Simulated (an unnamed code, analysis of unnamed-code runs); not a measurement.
# V_O in MgO (Fm-3m), charge 0

One charge state (0) of a vacancy in MgO (Fm-3m), run in a cell of 54 host atoms with 1 O taken out.

Method: plane-wave PAW DFT, PBEsol; relaxation and single points of a defect supercell, in the unnamed code.

## 1. The starting structure

The cell holds 53 atoms: 27 Mg and 26 O. Its edges and angles: a = 8.941 Å, b = 8.941 Å, c = 8.941 Å, α = 60.0°, β = 60.0°, γ = 60.0°. It derives from MgO (space group Fm-3m). Nearest the centre at fractional (0.500, 0.500, 0.500): Mg28 at 2.11 Å, Mg32 at 2.11 Å, Mg44 at 2.11 Å, Mg34 at 2.11 Å, Mg50 at 2.11 Å, Mg46 at 2.11 Å, O12 at 2.98 Å, O16 at 2.98 Å.

Structure file:

```xyz
53
Lattice="0.0000 6.3223 6.3223 6.3223 0.0000 6.3223 6.3223 6.3223 0.0000" Properties=species:S:1:pos:R:3 pbc="T T T"
Mg    0.0000    0.0000    0.0000
O     2.1074    2.1074    2.1074
Mg    2.1074    2.1074    0.0000
O     4.2149    4.2149    2.1074
Mg    4.2149    4.2149    0.0000
O     6.3223    6.3223    2.1074
Mg    2.1074    0.0000    2.1074
O     4.2149    2.1074    4.2149
Mg    4.2149    2.1074    2.1074
O     6.3223    4.2149    4.2149
Mg    6.3223    4.2149    2.1074
O     8.4297    6.3223    4.2149
Mg    4.2149    0.0000    4.2149
O     6.3223    2.1074    6.3223
Mg    6.3223    2.1074    4.2149
O     8.4297    4.2149    6.3223
Mg    8.4297    4.2149    4.2149
O    10.5372    6.3223    6.3223
Mg    0.0000    2.1074    2.1074
O     2.1074    4.2149    4.2149
Mg    2.1074    4.2149    2.1074
O     4.2149    6.3223    4.2149
Mg    4.2149    6.3223    2.1074
O     6.3223    8.4297    4.2149
Mg    2.1074    2.1074    4.2149
O     4.2149    4.2149    6.3223
Mg    4.2149    4.2149    4.2149
Mg    6.3223    6.3223    4.2149
O     8.4297    8.4297    6.3223
Mg    4.2149    2.1074    6.3223
O     6.3223    4.2149    8.4297
Mg    6.3223    4.2149    6.3223
O     8.4297    6.3223    8.4297
Mg    8.4297    6.3223    6.3223
O    10.5372    8.4297    8.4297
Mg    0.0000    4.2149    4.2149
O     2.1074    6.3223    6.3223
Mg    2.1074    6.3223    4.2149
O     4.2149    8.4297    6.3223
Mg    4.2149    8.4297    4.2149
O     6.3223   10.5372    6.3223
Mg    2.1074    4.2149    6.3223
O     4.2149    6.3223    8.4297
Mg    4.2149    6.3223    6.3223
O     6.3223    8.4297    8.4297
Mg    6.3223    8.4297    6.3223
O     8.4297   10.5372    8.4297
Mg    4.2149    4.2149    8.4297
O     6.3223    6.3223   10.5372
Mg    6.3223    6.3223    8.4297
O     8.4297    8.4297   10.5372
Mg    8.4297    8.4297    8.4297
O    10.5372   10.5372   10.5372
```

The host's dielectric constants go in as inputs: 3.24 for the electrons alone, 10.37 with the ions, from a response run on this crystal (DFPT, PBEsol) at that run's own cell.

The cell's shortest repeat is 8.9 Å.

## 2. Geometry, PBEsol

Random displacements of about 0.05 Å break the site symmetry at the start, so that the relaxation can reach a distorted minimum if there is one. Forces are taken at the zone centre alone.

Contents of q0.relax_smeared/input.yaml:

```yaml
crystal:
  lattice:
    - [0.0, 2.10743285, 2.10743285]
    - [2.10743285, 0.0, 2.10743285]
    - [2.10743285, 2.10743285, 0.0]
  atoms:
    - { symbol: Mg, position: [0.0, 0.0, 0.0] }
    - { symbol: O, position: [0.5, 0.5, 0.5] }
  supercell: [3, 3, 3]
  defects: [{ vacancy: 27 }]
basis:
  ecutwfc: 420
  xc_grid: 2
hamiltonian:
  xc: pbesol
  pseudopotentials: { kind: paw, paw: { folder: soft_1 }, xc_functional: pbe }
kpoints:
  mp_grid: { grid: [1, 1, 1] }
scf:
  occupations: { method: fermi_dirac, width: 0.01 }
  max_iter: 100
output:
  forces: true
  charged_corrections: { epsilon: 3.24, static_epsilon: 10.37 }
relax:
  f_tol: 0.01
  max_steps: 80
  random_displacement: { amplitude: 0.05, seed: 4052 }
checkpoint:
  write: "../q0.relax_smeared.run"
  compress: false
  write_wavefunctions: true
  write_every: 100000
```

Run with:

```bash
$ dft run input.yaml --threads 4 --pin off --max-ram 11304MiB --backend cpu --events-out ev --progress --plain --runs-dir out
```

Numbers of over 12 decimals in the logs are rounded to 6 here.

What it wrote:

```text
[... repeated set-up lines and file paths are left out, and long positions are rounded to six places ...]
Engine: dft, aarch64-unknown-linux-gnu
Pseudopotentials: kind: paw
Pseudopotential: Mg, paw, valence charge 10, recommended cutoff 420 eV (normal), soft_1/Mg.paw
Pseudopotential: O, paw, valence charge 6, recommended cutoff 420 eV (normal), soft_1/O.paw
Functional definition: PBEsol
  exchange = pbesol_x
  correlation = pbesol_c
Crystal: 53 atoms, lattice volume = 505.423 Å³
Basis set: ecut = 420 eV, 9841 PW (Γ), exchange–correlation on 120×120×120 points (8 copies of the dense FFT grid, shifted against one another)
Bands: 266, of which v1, the nominal top of the filled ones, is band 213 counted from 1 (212 counted from 0)
Symmetry: 1 space group operations
k-points: 1
Non-local potential: Mg, projectors of the file, l = 0: 3, l = 1: 2, l = 2: 1
Non-local potential: O, projectors of the file, l = 0: 2, l = 1: 2, l = 2: 1
PAW form: soft (Blöchl's): semilocal exchange-correlation on the pseudo side does not see the compensation charge
PAW frozen core: Mg, regenerated for the run's functional, and the local potential with it (the file was generated under x = pbe(κ = 0.804, μ = 0.219515), c = pbe(β = 0.066725))
PAW frozen core: O, regenerated for the run's functional, and the local potential with it (the file was generated under x = pbe(κ = 0.804, μ = 0.219515), c = pbe(β = 0.066725))
PAW one-centre angular grid: Mg, 110 points (default); XC on 64 Gauss nodes
PAW one-centre angular grid: O, 110 points (default); XC on 64 Gauss nodes
Initial density: superposition of atomic densities (chi_scale 0.1, normalization cell, long waves kept (reshape's long-wave potential 0.33 eV rms))
Initial wavefunctions: pseudopotential atomic-orbital guess
Functional: x = pbesol(κ = 0.804, μ = 0.123457), c = pbesol(β = 0.046)
SCF iter   1: F=—  HF=-66281.834478 eV  |F-HF|=—  |Δ(HF+E_count)|=         —  Δρ=7.08e-2  dr2=1.44e1  ethr=3.10e-3  ⟨swp⟩=5.0  Hψ=1028  notcnv=0  defer=31
preconditioner: auto → Resta (q_TF=auto, 2.652 Å⁻¹)  ε∞=3.5  [insulator: Δε(μ)=4.147 eV  Ē_g=15.201 eV  σ=0.010 eV  W_gap=1.00  n_scr=168 (ndim 8)  ℏωp=23.9 eV  f_vac=0.000  D(μ)=0.00/eV (n_scr^D=0)  ε∞_Penn≈3.5]
SCF iter   2: F=—  HF=-66280.609794 eV  |F-HF|=—  |Δ(HF+E_count)|=    1.22e0  Δρ=3.48e-2  dr2=4.20e0  ethr=3.10e-3  ⟨swp⟩=3.0  Hψ=496  notcnv=0  defer=49
SCF iter   3: F=—  HF=-66281.147323 eV  |F-HF|=—  |Δ(HF+E_count)|=   5.38e-1  Δρ=6.87e-3  dr2=2.01e-1  ethr=9.86e-4  ⟨swp⟩=4.0  Hψ=395  notcnv=0  defer=49
SCF iter   4: F=—  HF=-66281.181877 eV  |F-HF|=—  |Δ(HF+E_count)|=   3.46e-2  Δρ=1.21e-3  dr2=5.67e-3  ethr=4.72e-5  ⟨swp⟩=2.0  Hψ=493  notcnv=0  defer=49
SCF iter   5: F=—  HF=-66281.183893 eV  |F-HF|=—  |Δ(HF+E_count)|=   2.02e-3  Δρ=4.01e-4  dr2=6.42e-4  ethr=1.33e-6  ⟨swp⟩=2.0  Hψ=434  notcnv=0  defer=49
SCF iter   6: F=—  HF=-66281.182927 eV  |F-HF|=—  |Δ(HF+E_count)|=   9.66e-4  Δρ=7.50e-5  dr2=4.47e-5  ethr=1.51e-7  ⟨swp⟩=2.0  Hψ=429  notcnv=0  defer=49
SCF iter   7: F=—  HF=-66281.182921 eV  |F-HF|=—  |Δ(HF+E_count)|=   6.38e-6  Δρ=2.70e-5  dr2=3.74e-6  ethr=1.05e-8  ⟨swp⟩=2.0  Hψ=296  notcnv=0  defer=49
SCF iter   8: F=-66281.182920 eV  HF=-66281.182920 eV  |F-HF|=2.68e-7  |Δ(HF+E_count)|=   1.12e-6  Δρ=9.36e-6  dr2=3.80e-7  ethr=5.87e-10  ⟨swp⟩=4.0  Hψ=881  notcnv=0
SCF 1 converged in 8 iterations: F = -66281.182920 eV  dr2 = 3.80e-7
  greatest PAW one-centre occupation: 1.000 electrons in one spin orbital (limit 2), on the Mg atom at site 35 (counted from 0), in its partial waves of l = 0
relax step   1: F+E_penalty+E_count = -66281.18291966 eV  Δ(F+E_penalty+E_count) = +0.000e0 eV  max|allowed force component| = 9.844e-1 eV/Å  Δτ_max = 0.0000 Å  (8 SCF iters, dr2 threshold 2.50e-6 eV, accepted)
[... the SCF cycles and remarks between the steps are left out from here to the last step ...]
relax step   2: F+E_penalty+E_count = -66281.67611159 eV  Δ(F+E_penalty+E_count) = -4.932e-1 eV  max|allowed force component| = 4.743e-1 eV/Å  Δτ_max = 0.0574 Å  (5 SCF iters, dr2 threshold 6.06e-5 eV, accepted)
relax step   3: F+E_penalty+E_count = -66281.92028198 eV  Δ(F+E_penalty+E_count) = -2.442e-1 eV  max|allowed force component| = 1.181e-2 eV/Å  Δτ_max = 0.0423 Å  (5 SCF iters, dr2 threshold 1.41e-5 eV, accepted)
relax step   4: F+E_penalty+E_count = -66281.92028523 eV  Δ(F+E_penalty+E_count) = -3.244e-6 eV  max|allowed force component| = 1.152e-2 eV/Å  Δτ_max = 0.0000 Å  (4 SCF iters, accepted)
SCF iter   1: F=—  HF=-66281.921500 eV  |F-HF|=—  |Δ(HF+E_count)|=         —  Δρ=1.16e-4  dr2=4.28e-5  ethr=1.25e-7  ⟨swp⟩=5.0  Hψ=541  notcnv=0  defer=49
SCF iter   2: F=—  HF=-66281.920374 eV  |F-HF|=—  |Δ(HF+E_count)|=   1.13e-3  Δρ=6.40e-5  dr2=1.34e-5  ethr=1.00e-8  ⟨swp⟩=2.0  Hψ=307  notcnv=0  defer=49
SCF iter   3: F=—  HF=-66281.920372 eV  |F-HF|=—  |Δ(HF+E_count)|=   2.39e-6  Δρ=1.52e-5  dr2=8.18e-7  ethr=3.15e-9  ⟨swp⟩=2.0  Hψ=403  notcnv=0  defer=49
SCF iter   4: F=-66281.920372 eV  HF=-66281.920372 eV  |F-HF|=3.30e-9  |Δ(HF+E_count)|=   1.61e-7  Δρ=4.16e-6  dr2=4.52e-8  ethr=2.35e-11  ⟨swp⟩=3.0  Hψ=911  notcnv=0
SCF 5 converged in 4 iterations: F = -66281.920372 eV  dr2 = 4.52e-8
relax step   5: F+E_penalty+E_count = -66281.92037181 eV  Δ(F+E_penalty+E_count) = -8.658e-5 eV  max|allowed force component| = 4.230e-4 eV/Å  Δτ_max = 0.0011 Å  (4 SCF iters, accepted)
NSCF: frozen V_eff on 1 k-points
the band table was solved once a step of the walk had ended and its energy, with any forces and stress, was formed, with the checks that follow a solve (1033 applications of the Hamiltonian). They found nothing against the state; [...]
SCF converged after 4 iterations
Free energy (F): -66281.920372 eV
Harris-Foulkes:  -66281.920372 eV  (|F-HF|=3.30e-9)
Internal energy: -66281.920372 eV  (E = F + TS)
E sigma→0 (E₀):  -66281.920372 eV
Fermi energy:    11.406087 eV
--- Per-component energies (eV) ---
  E_band       = -7989.382465
  E_kinetic    = 6388.775449
  E_local      = -46065.370500  (includes V_loc(G=0)·N_el)
  E_nonlocal   = 6635.895362
  E_hartree    = 15327.709329
  E_xc         = -2610.455442
  E_vxc        = -3362.772743  (∫ρ·V_xc dr)
  E_paw        = -11895.362963  (= ΣΔE_a)
  E_vpaw       = -2241.344972  (= ΣTr[D̂ρ^β])
  E_aug_tail   = 0.018986  (compensation charges beyond the density's cutoff)
  E_ewald      = -34065.637362
  E_core_change = 2.506769  (= ΣΔE_core)
  E_smearing   = -0.000000  (= −TS)
  E_closure    = 0.000000  (closes the sum)
  Σ components = -66281.920372   (vs F -66281.920372, Δ=0.00e0)
--- Forces (eV/Å), atoms counted from 1 ---
  atom   1  Mg    -0.00007512    -0.00000834    -0.00008017
  atom   2  O      0.00000093     0.00010524    -0.00006898
  [... 9 atoms left out ...]
  atom  12  O     -0.00013419     0.00008125     0.00004737
  [... 3 atoms left out ...]
  atom  16  O     -0.00013596    -0.00005536    -0.00015576
  [... 11 atoms left out ...]
  atom  28  Mg    -0.00002141     0.00001530    -0.00021587
  atom  29  O     -0.00004518    -0.00001404    -0.00017031
  [... 1 atom left out ...]
  atom  31  O      0.00005706    -0.00011956    -0.00022110
  atom  32  Mg    -0.00002063    -0.00013315     0.00011418
  [... 1 atom left out ...]
  atom  34  Mg    -0.00004903     0.00004029     0.00011128
  [... 9 atoms left out ...]
  atom  44  Mg    -0.00028325     0.00009043    -0.00003732
  [... 1 atom left out ...]
  atom  46  Mg    -0.00002009    -0.00003118     0.00035422
  [... 3 atoms left out ...]
  atom  50  Mg     0.00009804     0.00018099    -0.00013553
  [... 3 atoms left out ...]
  max |Σ_I F_I| component: 2.52e-4 eV/Å
--- Band table (eV) ---
  k-point 0: bands = ["-64.1368", "-64.1341", "-64.1341", "-64.1341", [... 258 left out ...] "20.0264", "20.0264", "20.0264", "20.1061"]
--- Relaxed structure (5 steps of the walk, 5 accepted, 0 SCFs on fresh bases) ---
  F+E_penalty+E_count = -66281.92037181 eV   max|allowed force component| = 4.230e-4 eV/Å
  atoms:
    - { symbol: Mg, position: [-0.000140, 0.000140, -0.000163] }
    - { symbol: O, position: [0.166438, 0.166718, 0.166412] }
    [... 9 atoms left out ...]
    - { symbol: O, position: [0.166010, 0.500140, 0.833684] }
    [... 3 atoms left out ...]
    - { symbol: O, position: [0.166013, 0.833989, 0.499835] }
    [... 11 atoms left out ...]
    - { symbol: Mg, position: [0.331276, 0.331557, 0.668419] }
    - { symbol: O, position: [0.499861, 0.500140, 0.833684] }
    [... 1 atom left out ...]
    - { symbol: O, position: [0.499864, 0.833988, 0.165986] }
    - { symbol: Mg, position: [0.331276, 0.668723, 0.331253] }
    [... 1 atom left out ...]
    - { symbol: Mg, position: [0.331274, 0.668725, 0.668421] }
    [... 9 atoms left out ...]
    - { symbol: Mg, position: [0.668442, 0.331557, 0.331254] }
    [... 1 atom left out ...]
    - { symbol: Mg, position: [0.668444, 0.331551, 0.668424] }
    [... 3 atoms left out ...]
    - { symbol: Mg, position: [0.668446, 0.668726, 0.331249] }
    [... 3 atoms left out ...]
```

It took 14 s on 4 threads of Arm Neoverse V1, shared host; peak memory 0.73 GiB; 49 s of CPU time.

Relaxation path:

| step | energy less that of the first step (eV) | largest force component (eV/Å) |
| --- | --- | --- |
| 1 | 0.0000 | 0.9844 |
| 2 | -0.4932 | 0.4743 |
| 3 | -0.7374 | 0.0118 |
| 4 | -0.7374 | 0.0115 |
| 5 | -0.7375 | 0.0004 |

The atoms that moved most (Å, from the sites as typed, ahead of the random displacement):

| atom | dx | dy | dz | length |
| --- | --- | --- | --- | --- |
| Mg50 | 0.000 | 0.000 | 0.024 | 0.024 |
| Mg46 | 0.000 | 0.024 | 0.000 | 0.024 |
| Mg34 | 0.024 | 0.000 | 0.000 | 0.024 |
| Mg32 | 0.000 | -0.024 | 0.000 | 0.024 |
| Mg28 | 0.000 | 0.000 | -0.024 | 0.024 |
| Mg44 | -0.024 | 0.000 | 0.000 | 0.024 |

The largest force component ends at 0.0004 eV/Å, within the tolerance of 0.01 eV/Å. The energy fell by 0.74 eV, counted from the randomly displaced start.

Neighbours of the ideal centre at the end:

| atom | distance (Å) |
| --- | --- |
| Mg46 | 2.130 |
| Mg34 | 2.132 |
| Mg28 | 2.132 |
| Mg50 | 2.132 |
| Mg44 | 2.132 |
| Mg32 | 2.134 |
| O29 | 2.984 |
| O45 | 2.984 |
| O24 | 2.984 |
| O39 | 2.984 |
| O12 | 2.985 |
| O33 | 2.985 |
| O22 | 2.985 |
| O43 | 2.985 |
| O16 | 2.986 |
| O31 | 2.986 |

(Part 1 of 2 ends here.)

[Logs are printed without paths, hosts, clocks, repeated set-up lines and the standing remarks that a program may print on its own settings, such as how far it seeks lower states.]

[Hosts, paths, dates, database ids (printed as entryN), source tags and the programs' standing remarks are cut or masked in the printed files.]

[A defect's name tells the site on which it was built; relaxed atoms can leave that site.]

[For some hosts the program warned that the k-mesh of the response run may be too coarse for force constants and the static dielectric constant; such warnings are not shown here.]
